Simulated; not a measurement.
**ZnO (P6_3mc): V_O, q = +2**

How does the lattice of ZnO (P6_3mc) respond to V_O at charge +2, and which states lie at the filling edge? The model is a cell of 72 host atoms with 1 O taken out.

Calculated with an electronic-structure code; plane-wave PAW DFT, r2SCAN and PBEsol; relaxation and single points of a defect supercell at fixed charge in a uniform background.

### Step 1. The starting structure

The cell holds 71 atoms: 36 Zn and 35 O. Its edges and angles: a = 9.705 Å, b = 9.705 Å, c = 10.424 Å, α = 90.0°, β = 90.0°, γ = 120.0°. It derives from ZnO (space group P6_3mc). Nearest the centre at fractional (0.556, 0.444, 0.440): Zn30 at 1.97 Å, Zn61 at 1.97 Å, Zn37 at 1.97 Å, Zn33 at 1.98 Å, O59 at 3.21 Å, O28 at 3.21 Å, O35 at 3.21 Å, O32 at 3.21 Å. The cell carries charge +2.

Known beforehand: the electronic dielectric constant, (5.30, 5.30, 5.34), and the static one, (10.07, 10.07, 10.93), from a response run on this crystal (DFPT, PBEsol) at that run's own cell.

The cell's shortest repeat is 9.7 Å.

### Step 2. Relaxation, r2SCAN

Random displacements of about 0.05 Å break the site symmetry at the start, so that the relaxation can reach a distorted minimum if there is one. Forces are taken at one point at (¼, ¼, ¼). The cell holds 2 electrons fewer than the neutral one, with a uniform background that keeps it neutral on the whole.

qp2.relax/input.yaml

```yaml
crystal:
  lattice:
    - [9.70468648, 0.0, 0.0]
    - [-4.85234324, 8.40450503, 0.0]
    - [0.0, 0.0, 10.424417]
  atoms:
    - { symbol: Zn, position: [0.22222222, 0.11111111, 0.25020876] }
    - { symbol: Zn, position: [0.11111111, 0.22222222, 0.00020876] }
    - { symbol: O, position: [0.22222222, 0.11111111, 0.43994624] }
    - { symbol: O, position: [0.11111111, 0.22222222, 0.18994624] }
    - { symbol: Zn, position: [0.22222222, 0.11111111, 0.75020876] }
    - { symbol: Zn, position: [0.11111111, 0.22222222, 0.50020876] }
    - { symbol: O, position: [0.22222222, 0.11111111, 0.93994624] }
    - { symbol: O, position: [0.11111111, 0.22222222, 0.68994624] }
    - { symbol: Zn, position: [0.22222222, 0.44444444, 0.25020876] }
    - { symbol: Zn, position: [0.11111111, 0.55555556, 0.00020876] }
    - { symbol: O, position: [0.22222222, 0.44444444, 0.43994624] }
    - { symbol: O, position: [0.11111111, 0.55555556, 0.18994624] }
    - { symbol: Zn, position: [0.22222222, 0.44444444, 0.75020876] }
    - { symbol: Zn, position: [0.11111111, 0.55555556, 0.50020876] }
    - { symbol: O, position: [0.22222222, 0.44444444, 0.93994624] }
    - { symbol: O, position: [0.11111111, 0.55555556, 0.68994624] }
    - { symbol: Zn, position: [0.22222222, 0.77777778, 0.25020876] }
    - { symbol: Zn, position: [0.11111111, 0.88888889, 0.00020876] }
    - { symbol: O, position: [0.22222222, 0.77777778, 0.43994624] }
    - { symbol: O, position: [0.11111111, 0.88888889, 0.18994624] }
    - { symbol: Zn, position: [0.22222222, 0.77777778, 0.75020876] }
    - { symbol: Zn, position: [0.11111111, 0.88888889, 0.50020876] }
    - { symbol: O, position: [0.22222222, 0.77777778, 0.93994624] }
    - { symbol: O, position: [0.11111111, 0.88888889, 0.68994624] }
    - { symbol: Zn, position: [0.55555556, 0.11111111, 0.25020876] }
    - { symbol: Zn, position: [0.44444444, 0.22222222, 0.00020876] }
    - { symbol: O, position: [0.55555556, 0.11111111, 0.43994624] }
    - { symbol: O, position: [0.44444444, 0.22222222, 0.18994624] }
    - { symbol: Zn, position: [0.55555556, 0.11111111, 0.75020876] }
    - { symbol: Zn, position: [0.44444444, 0.22222222, 0.50020876] }
    - { symbol: O, position: [0.55555556, 0.11111111, 0.93994624] }
    - { symbol: O, position: [0.44444444, 0.22222222, 0.68994624] }
    - { symbol: Zn, position: [0.55555556, 0.44444444, 0.25020876] }
    - { symbol: Zn, position: [0.44444444, 0.55555556, 0.00020876] }
    - { symbol: O, position: [0.44444444, 0.55555556, 0.18994624] }
    - { symbol: Zn, position: [0.55555556, 0.44444444, 0.75020876] }
    - { symbol: Zn, position: [0.44444444, 0.55555556, 0.50020876] }
    - { symbol: O, position: [0.55555556, 0.44444444, 0.93994624] }
    - { symbol: O, position: [0.44444444, 0.55555556, 0.68994624] }
    - { symbol: Zn, position: [0.55555556, 0.77777778, 0.25020876] }
    - { symbol: Zn, position: [0.44444444, 0.88888889, 0.00020876] }
    - { symbol: O, position: [0.55555556, 0.77777778, 0.43994624] }
    - { symbol: O, position: [0.44444444, 0.88888889, 0.18994624] }
    - { symbol: Zn, position: [0.55555556, 0.77777778, 0.75020876] }
    - { symbol: Zn, position: [0.44444444, 0.88888889, 0.50020876] }
    - { symbol: O, position: [0.55555556, 0.77777778, 0.93994624] }
    - { symbol: O, position: [0.44444444, 0.88888889, 0.68994624] }
    - { symbol: Zn, position: [0.88888889, 0.11111111, 0.25020876] }
    - { symbol: Zn, position: [0.77777778, 0.22222222, 0.00020876] }
    - { symbol: O, position: [0.88888889, 0.11111111, 0.43994624] }
    - { symbol: O, position: [0.77777778, 0.22222222, 0.18994624] }
    - { symbol: Zn, position: [0.88888889, 0.11111111, 0.75020876] }
    - { symbol: Zn, position: [0.77777778, 0.22222222, 0.50020876] }
    - { symbol: O, position: [0.88888889, 0.11111111, 0.93994624] }
    - { symbol: O, position: [0.77777778, 0.22222222, 0.68994624] }
    - { symbol: Zn, position: [0.88888889, 0.44444444, 0.25020876] }
    - { symbol: Zn, position: [0.77777778, 0.55555556, 0.00020876] }
    - { symbol: O, position: [0.88888889, 0.44444444, 0.43994624] }
    - { symbol: O, position: [0.77777778, 0.55555556, 0.18994624] }
    - { symbol: Zn, position: [0.88888889, 0.44444444, 0.75020876] }
    - { symbol: Zn, position: [0.77777778, 0.55555556, 0.50020876] }
    - { symbol: O, position: [0.88888889, 0.44444444, 0.93994624] }
    - { symbol: O, position: [0.77777778, 0.55555556, 0.68994624] }
    - { symbol: Zn, position: [0.88888889, 0.77777778, 0.25020876] }
    - { symbol: Zn, position: [0.77777778, 0.88888889, 0.00020876] }
    - { symbol: O, position: [0.88888889, 0.77777778, 0.43994624] }
    - { symbol: O, position: [0.77777778, 0.88888889, 0.18994624] }
    - { symbol: Zn, position: [0.88888889, 0.77777778, 0.75020876] }
    - { symbol: Zn, position: [0.77777778, 0.88888889, 0.50020876] }
    - { symbol: O, position: [0.88888889, 0.77777778, 0.93994624] }
    - { symbol: O, position: [0.77777778, 0.88888889, 0.68994624] }
  host:
    repeats: [3, 3, 2]
    atoms:
      - { symbol: Zn, position: [0.66666667, 0.33333333, 0.50041752] }
      - { symbol: Zn, position: [0.33333333, 0.66666667, 0.00041752] }
      - { symbol: O, position: [0.66666667, 0.33333333, 0.87989248] }
      - { symbol: O, position: [0.33333333, 0.66666667, 0.37989248] }
total_charge: 2
basis:
  ecutwfc: 500
  xc_grid: 2
hamiltonian:
  xc: r2scan
  pseudopotentials: { kind: paw, paw: { folder: soft_1 } }
kpoints:
  mp_grid: { grid: [1, 1, 1], shift: [0.25, 0.25, 0.25] }
scf:
  occupations: { method: fixed }
  max_iter: 60
output:
  forces: true
  charged_corrections:
    epsilon: [5.3, 5.3, 5.34]
    static_epsilon: [10.07, 10.07, 10.93]
    defect_position: [0.555556, 0.444444, 0.439946]
relax:
  f_tol: 0.02
  max_steps: 80
  random_displacement: { amplitude: 0.05, seed: 7511 }
checkpoint:
  write: "../qp2.relax.run"
  compress: false
  write_wavefunctions: true
  write_every: 100000
```

The run is started by

```sh
dft run input.yaml --threads 4 --pin off --max-ram 15073MiB --backend cpu --events-out ev --progress --plain --runs-dir out
```

Numbers of over 12 decimals in the logs are rounded to 6 here.

What it wrote:

```text
[... repeated set-up lines and file paths are left out, and long positions are rounded to six places ...]
Engine: dft, aarch64-unknown-linux-gnu
Pseudopotentials: kind: paw
Pseudopotential: Zn, paw, valence charge 12, recommended cutoff 500 eV (meta_gga), soft_1/Zn.paw
Pseudopotential: O, paw, valence charge 6, recommended cutoff 500 eV (meta_gga), soft_1/O.paw
Functional definition: r2SCAN
  parameter k0 = 0.174
  parameter k1 = 0.065
  parameter a1 = 4.9479
  exchange = r2scan_x(k0 = k0, k1 = k1, a1 = a1)
  correlation = r2scan_c
Crystal: 71 atoms, lattice volume = 850.248 Å³
Basis set: ecut = 500 eV, 21561 PW (Γ), exchange–correlation on 144×144×160 points (8 copies of the dense FFT grid, shifted against one another)
Bands: 391, of which v1, the nominal top of the filled ones, is band 320 counted from 1 (319 counted from 0)
Symmetry: 1 space group operations
k-points: 1
Non-local potential: Zn, projectors of the file, l = 0: 2, l = 1: 2, l = 2: 3, l = 3: 1
Non-local potential: O, projectors of the file, l = 0: 2, l = 1: 2, l = 2: 1
PAW form: soft (Blöchl's): semilocal exchange-correlation on the pseudo side does not see the compensation charge
PAW frozen core: Zn, regenerated for the run's functional (the file was generated under x = pbe(κ = 0.804, μ = 0.219515), c = pbe(β = 0.066725))
PAW frozen core: O, regenerated for the run's functional (the file was generated under x = pbe(κ = 0.804, μ = 0.219515), c = pbe(β = 0.066725))
PAW one-centre angular grid: Zn, 590 points (default); XC on 160 Gauss nodes
PAW one-centre angular grid: O, 302 points (default); XC on 160 Gauss nodes
Initial density: superposition of atomic densities (chi_scale 0.1, normalization cell, long waves kept (reshape's long-wave potential 0.41 eV rms))
Initial wavefunctions: pseudopotential atomic-orbital guess
Functional: x = r2scan, c = r2scan; τ floored in thin density (d = 2e-4 eV/Å³)
SCF iter   1: F=—  HF=-139685.243723 eV  |F-HF|=—  |Δ(HF+E_count)|=         —  Δρ=1.36e-1  dr2=8.34e1  dr2_τ=1.46e0  ethr=3.10e-3  ⟨swp⟩=5.0  Hψ=1425  notcnv=0  defer=68
preconditioner: auto → Resta (q_TF=auto, 2.602 Å⁻¹)  ε∞=5.7  [insulator: Δε(μ)=1.025 eV  Ē_g=14.837 eV  n_scr=242 (ndim 8)  ℏωp=32.2 eV  f_vac=0.000  ε∞_Penn≈5.7]
SCF iter   2: F=—  HF=-139662.111183 eV  |F-HF|=—  |Δ(HF+E_count)|=    2.31e1  Δρ=3.12e-2  dr2=7.11e0  dr2_τ=3.43e-1  ethr=3.10e-3  ⟨swp⟩=3.0  Hψ=718  notcnv=0  defer=69
SCF iter   3: F=—  HF=-139660.931756 eV  |F-HF|=—  |Δ(HF+E_count)|=    1.18e0  Δρ=2.20e-2  dr2=3.42e0  dr2_τ=6.63e-2  ethr=1.11e-3  ⟨swp⟩=2.0  Hψ=714  notcnv=0  defer=69
SCF iter   4: F=—  HF=-139661.003636 eV  |F-HF|=—  |Δ(HF+E_count)|=   7.19e-2  Δρ=9.35e-3  dr2=3.45e-1  dr2_τ=1.31e-2  ethr=5.34e-4  ⟨swp⟩=2.0  Hψ=611  notcnv=0  defer=69
SCF iter   5: F=—  HF=-139661.295432 eV  |F-HF|=—  |Δ(HF+E_count)|=   2.92e-1  Δρ=4.40e-3  dr2=1.55e-1  dr2_τ=6.95e-3  ethr=5.39e-5  ⟨swp⟩=3.0  Hψ=716  notcnv=0  defer=69
SCF iter   6: F=—  HF=-139661.251120 eV  |F-HF|=—  |Δ(HF+E_count)|=   4.43e-2  Δρ=1.98e-3  dr2=2.03e-2  dr2_τ=1.26e-4  ethr=2.42e-5  ⟨swp⟩=2.0  Hψ=642  notcnv=0  defer=69
SCF iter   7: F=—  HF=-139661.253408 eV  |F-HF|=—  |Δ(HF+E_count)|=   2.29e-3  Δρ=7.33e-4  dr2=2.83e-3  dr2_τ=1.92e-4  ethr=3.17e-6  ⟨swp⟩=3.0  Hψ=643  notcnv=0  defer=69
SCF iter   8: F=—  HF=-139661.253652 eV  |F-HF|=—  |Δ(HF+E_count)|=   2.45e-4  Δρ=3.53e-4  dr2=6.04e-4  dr2_τ=9.53e-6  ethr=4.42e-7  ⟨swp⟩=2.0  Hψ=611  notcnv=0  defer=69
SCF iter   9: F=—  HF=-139661.253604 eV  |F-HF|=—  |Δ(HF+E_count)|=   4.83e-5  Δρ=6.83e-5  dr2=3.36e-5  dr2_τ=1.96e-6  ethr=9.44e-8  ⟨swp⟩=2.0  Hψ=603  notcnv=0  defer=69
SCF iter  10: F=—  HF=-139661.253609 eV  |F-HF|=—  |Δ(HF+E_count)|=   5.05e-6  Δρ=5.30e-5  dr2=1.58e-5  dr2_τ=1.26e-6  ethr=1.56e-9  ⟨swp⟩=4.0  Hψ=1320  notcnv=0
SCF iter  11: F=-139661.253603 eV  HF=-139661.253606 eV  |F-HF|=2.48e-6  |Δ(HF+E_count)|=   3.70e-6  Δρ=2.71e-5  dr2=2.98e-6  dr2_τ=1.47e-7  ethr=1.56e-9  ⟨swp⟩=4.0  Hψ=1320  notcnv=0
SCF 1 converged in 11 iterations: F = -139661.253603 eV  dr2 = 2.98e-6
  greatest PAW one-centre occupation: 0.988 electrons in one spin orbital (limit 2), on the Zn atom at site 29 (counted from 0), in its partial waves of l = 2
relax step   1: F+E_penalty+E_count = -139661.25360302 eV  Δ(F+E_penalty+E_count) = +0.000e0 eV  max|allowed force component| = 1.645e0 eV/Å  Δτ_max = 0.0000 Å  (11 SCF iters, dr2 threshold 1.00e-5 eV, accepted)
[... the SCF cycles and remarks between the steps are left out from here to the last step ...]
relax step   2: F+E_penalty+E_count = -139662.57594173 eV  Δ(F+E_penalty+E_count) = -1.322e0 eV  max|allowed force component| = 1.167e0 eV/Å  Δτ_max = 0.1585 Å  (7 SCF iters, dr2 threshold 1.00e-4 eV, accepted)
relax step   3: F+E_penalty+E_count = -139663.63279746 eV  Δ(F+E_penalty+E_count) = -1.057e0 eV  max|allowed force component| = 3.544e-1 eV/Å  Δτ_max = 0.1989 Å  (7 SCF iters, dr2 threshold 8.51e-5 eV, accepted)
relax step   4: F+E_penalty+E_count = -139663.73292175 eV  Δ(F+E_penalty+E_count) = -1.001e-1 eV  max|allowed force component| = 4.825e-2 eV/Å  Δτ_max = 0.1341 Å  (7 SCF iters, dr2 threshold 1.16e-5 eV, accepted)
SCF iter   1: F=—  HF=-139663.725103 eV  |F-HF|=—  |Δ(HF+E_count)|=         —  Δρ=1.48e-3  dr2=9.96e-3  dr2_τ=4.10e-2  ethr=1.98e-5  ⟨swp⟩=6.0  Hψ=890  notcnv=0  defer=69
SCF iter   2: F=—  HF=-139663.734891 eV  |F-HF|=—  |Δ(HF+E_count)|=   9.79e-3  Δρ=7.67e-4  dr2=2.00e-3  dr2_τ=5.90e-5  ethr=1.56e-6  ⟨swp⟩=3.0  Hψ=751  notcnv=0  defer=69
SCF iter   3: F=—  HF=-139663.734843 eV  |F-HF|=—  |Δ(HF+E_count)|=   4.77e-5  Δρ=1.92e-4  dr2=1.65e-4  dr2_τ=1.52e-5  ethr=3.13e-7  ⟨swp⟩=2.0  Hψ=614  notcnv=0  defer=69
SCF iter   4: F=—  HF=-139663.734862 eV  |F-HF|=—  |Δ(HF+E_count)|=   1.83e-5  Δρ=7.21e-5  dr2=2.74e-5  dr2_τ=2.05e-6  ethr=2.57e-8  ⟨swp⟩=2.0  Hψ=647  notcnv=0  defer=67
SCF iter   5: F=—  HF=-139663.735531 eV  |F-HF|=—  |Δ(HF+E_count)|=   6.69e-4  Δρ=2.33e-5  dr2=5.15e-6  dr2_τ=1.90e-7  ethr=4.29e-9  ⟨swp⟩=2.0  Hψ=611  notcnv=0  defer=64
SCF iter   6: F=—  HF=-139663.735532 eV  |F-HF|=—  |Δ(HF+E_count)|=   1.10e-6  Δρ=1.25e-5  dr2=1.72e-6  dr2_τ=9.54e-8  ethr=8.05e-10  ⟨swp⟩=2.0  Hψ=646  notcnv=0  defer=64
SCF iter   7: F=—  HF=-139663.735532 eV  |F-HF|=—  |Δ(HF+E_count)|=   9.71e-8  Δρ=3.72e-6  dr2=1.59e-7  dr2_τ=3.66e-9  ethr=2.69e-10  ⟨swp⟩=2.0  Hψ=647  notcnv=0  defer=64
SCF iter   8: F=-139663.735532 eV  HF=-139663.735532 eV  |F-HF|=3.18e-8  |Δ(HF+E_count)|=   2.33e-8  Δρ=2.41e-6  dr2=4.63e-8  dr2_τ=4.14e-9  ethr=1.56e-11  ⟨swp⟩=4.0  Hψ=1319  notcnv=0
SCF 5 converged in 8 iterations: F = -139663.735532 eV  dr2 = 4.63e-8
relax step   5: F+E_penalty+E_count = -139663.73553205 eV  Δ(F+E_penalty+E_count) = -2.610e-3 eV  max|allowed force component| = 1.575e-2 eV/Å  Δτ_max = 0.0170 Å  (8 SCF iters, accepted)
NSCF: frozen V_eff on 1 k-points
the band table was solved once a step of the walk had ended and its energy, with any forces and stress, was formed, with the checks that follow a solve (1529 applications of the Hamiltonian). They found nothing against the state; [...]
iter 1 solved again at ethr=7.40e-12 eV; its pass at ethr=3.10e-3 eV (dr2=4.73e-8 eV) is discarded
SCF iter   1: F=—  HF=-139663.735532 eV  |F-HF|=—  |Δ(HF+E_count)|=         —  Δρ=2.41e-6  dr2=4.63e-8  dr2_τ=4.13e-9  ethr=7.40e-12  ⟨swp⟩=1.0  Hψ=1086  notcnv=0
SCF iter   2: F=-139663.735532 eV  HF=-139663.735532 eV  |F-HF|=2.53e-9  |Δ(HF+E_count)|=   8.09e-9  Δρ=6.45e-7  dr2=1.00e-8  dr2_τ=6.61e-10  ethr=7.23e-12  ⟨swp⟩=3.0  Hψ=1027  notcnv=0
SCF 6 converged in 2 iterations: F = -139663.735532 eV  dr2 = 1.00e-8
NSCF: frozen V_eff on 1 k-points
the band table was solved once a step of the walk had ended and its energy, with any forces and stress, was formed, with the checks that follow a solve (1112 applications of the Hamiltonian). They found nothing against the state; [...]
SCF converged after 2 iterations
Free energy (F): -139663.735532 eV
Harris-Foulkes:  -139663.735532 eV  (|F-HF|=2.53e-9)
Internal energy: -139663.735532 eV  (E = F + TS)
E sigma→0 (E₀):  -139663.735532 eV
Fermi energy:    6.673371 eV
--- Per-component energies (eV) ---
  E_band       = 789.261123
  E_kinetic    = 11149.902208
  E_local      = -81462.133618  (includes V_loc(G=0)·N_el)
  E_nonlocal   = 31739.121261
  E_hartree    = 30902.166994
  E_xc         = -4957.676113
  E_vxc        = -5360.761221  (∫ρ·V_xc dr)
  E_paw        = -74826.457892  (= ΣΔE_a)
  E_vpaw       = -17396.648550  (= ΣTr[D̂ρ^β])
  E_aug_tail   = 0.011542  (compensation charges beyond the density's cutoff)
  E_vtau       = 315.431506  (kinetic-family band-sum trace: ∫τ·v_τ [+ j·A + Jᵃ·Aᵃ] dr)
  E_ewald      = -52200.977766
  E_core_change = -7.692147  (= ΣΔE_core)
  E_smearing   = -0.000000  (= −TS)
  E_closure    = -0.000000  (closes the sum)
  E_deformation_potential = 28.025659  (in the stress; not in F)
  Σ components = -139663.735532   (vs F -139663.735532, Δ=0.00e0)
--- Forces (eV/Å), atoms counted from 1 ---
  atom   1  Zn    -0.00193686    -0.00214964     0.00298087
  atom   2  Zn    -0.00115155    -0.00051065     0.00176049
  [... 25 atoms left out ...]
  atom  28  O      0.00091672    -0.00095245     0.00034003
  [... 1 atom left out ...]
  atom  30  Zn     0.00209117     0.00222547     0.00559256
  [... 1 atom left out ...]
  atom  32  O     -0.00005468    -0.00628853     0.00751693
  atom  33  Zn     0.00146609     0.00142562    -0.01539963
  [... 1 atom left out ...]
  atom  35  O     -0.00160556     0.00106781     0.00019416
  [... 1 atom left out ...]
  atom  37  Zn     0.00307138    -0.00093034     0.00668745
  [... 1 atom left out ...]
  atom  39  O     -0.00508954     0.00227317     0.00796632
  [... 19 atoms left out ...]
  atom  59  O      0.00001969    -0.00003362     0.00062881
  [... 1 atom left out ...]
  atom  61  Zn    -0.00002019    -0.00011897     0.00491570
  [... 1 atom left out ...]
  atom  63  O      0.00457526     0.00228917     0.00655014
  [... 8 atoms left out ...]
  max |Σ_I F_I| component: 2.52e-2 eV/Å
--- Charged-cell corrections in eV (Makov–Payne, q = +2.000 e, ε = [10.070, 10.070, 10.930]) ---
  F (periodic)     = -139663.735532  (uncorrected; the corrections below are reported, never added to it)
  E_corr1          = +0.837245  (monopole, q²α_M/2ε̄L, of the cell on which ε is isotropic)
  F Makov-Payne    = -139662.898287  (F + E_corr1; no measured alignment; for a localised charge, not one spread in a band: unchecked)
  no potential alignment in this run, which stands beside a crystal: run the host's input off dft write-host-input, and read the two finished runs by dft place-levels (neither reads a slab, a wire or a sheet, whose cell leaves a vacuum)
--- Band table (eV) ---
  k-point 0: bands = ["-12.2917", "-12.1962", "-12.1777", "-12.0925", [... 383 left out ...] "17.4066", "17.4969", "17.6204", "17.7680"]
--- Relaxed structure (5 steps of the walk, 5 accepted, 0 SCFs on fresh bases) ---
  F+E_penalty+E_count = -139663.73553205 eV   max|allowed force component| = 1.575e-2 eV/Å
  atoms:
    - { symbol: Zn, position: [0.220912, 0.110723, 0.247341] }
    - { symbol: Zn, position: [0.109675, 0.222132, 0.000828] }
    [... 25 atoms left out ...]
    - { symbol: O, position: [0.443902, 0.220432, 0.190352] }
    [... 1 atom left out ...]
    - { symbol: Zn, position: [0.422052, 0.177777, 0.515042] }
    [... 1 atom left out ...]
    - { symbol: O, position: [0.445314, 0.223327, 0.693085] }
    - { symbol: Zn, position: [0.556147, 0.444660, 0.204854] }
    [... 1 atom left out ...]
    - { symbol: O, position: [0.444093, 0.556808, 0.190366] }
    [... 1 atom left out ...]
    - { symbol: Zn, position: [0.422055, 0.578968, 0.515269] }
    [... 1 atom left out ...]
    - { symbol: O, position: [0.445372, 0.555619, 0.693057] }
    [... 19 atoms left out ...]
    - { symbol: O, position: [0.780412, 0.556921, 0.190423] }
    [... 1 atom left out ...]
    - { symbol: Zn, position: [0.823064, 0.578801, 0.515112] }
    [... 1 atom left out ...]
    - { symbol: O, position: [0.777657, 0.555596, 0.693174] }
    [... 8 atoms left out ...]
```

Wall time 2.7 min (4 threads of Arm Neoverse V2, shared host); peak memory 2.8 GiB.

Step by step:

```tsv
step	energy less that of the first step (eV)	largest force component (eV/Å)
1	0.0000	1.6454
2	-1.3223	1.1667
3	-2.3792	0.3544
4	-2.4793	0.0482
5	-2.4819	0.0157
```

The atoms that moved most (Å, from the sites as typed, ahead of the random displacement, the mean shift of all atoms taken out):

```tsv
atom	dx	dy	dz	length
Zn33	0.003	-0.002	-0.474	0.474
Zn37	-0.333	0.193	0.156	0.415
Zn30	-0.004	-0.378	0.153	0.408
Zn61	0.325	0.191	0.154	0.407
Zn34	-0.048	0.028	-0.042	0.070
Zn26	-0.004	-0.050	-0.043	0.066
O38	-0.003	0.002	0.066	0.066
Zn57	0.041	0.028	-0.042	0.065
```

The largest force component ends at 0.0157 eV/Å, within the tolerance of 0.02 eV/Å. The energy fell by 2.48 eV, counted from the randomly displaced start.

The atoms nearest to the centre after the run:

```tsv
atom	distance (Å)
Zn30	2.374
Zn61	2.381
Zn37	2.386
Zn33	2.451
O35	3.211
O28	3.212
O59	3.215
O27	3.218
O3	3.221
O58	3.224
O11	3.224
O32	3.228
O39	3.228
O66	3.229
O42	3.229
O63	3.233
```

[end of part 1 of 2]

[Logs are printed without paths, hosts, clocks, repeated set-up lines and the standing remarks that a program may print on its own settings, such as how far it seeks lower states.]

[Hosts, paths, dates, database ids (printed as entryN), source tags and the programs' standing remarks are cut or masked in the printed files.]

[A defect's name tells the site on which it was built; relaxed atoms can leave that site.]

[For some hosts the program warned that the k-mesh of the response run may be too coarse for force constants and the static dielectric constant; such warnings are not shown here.]
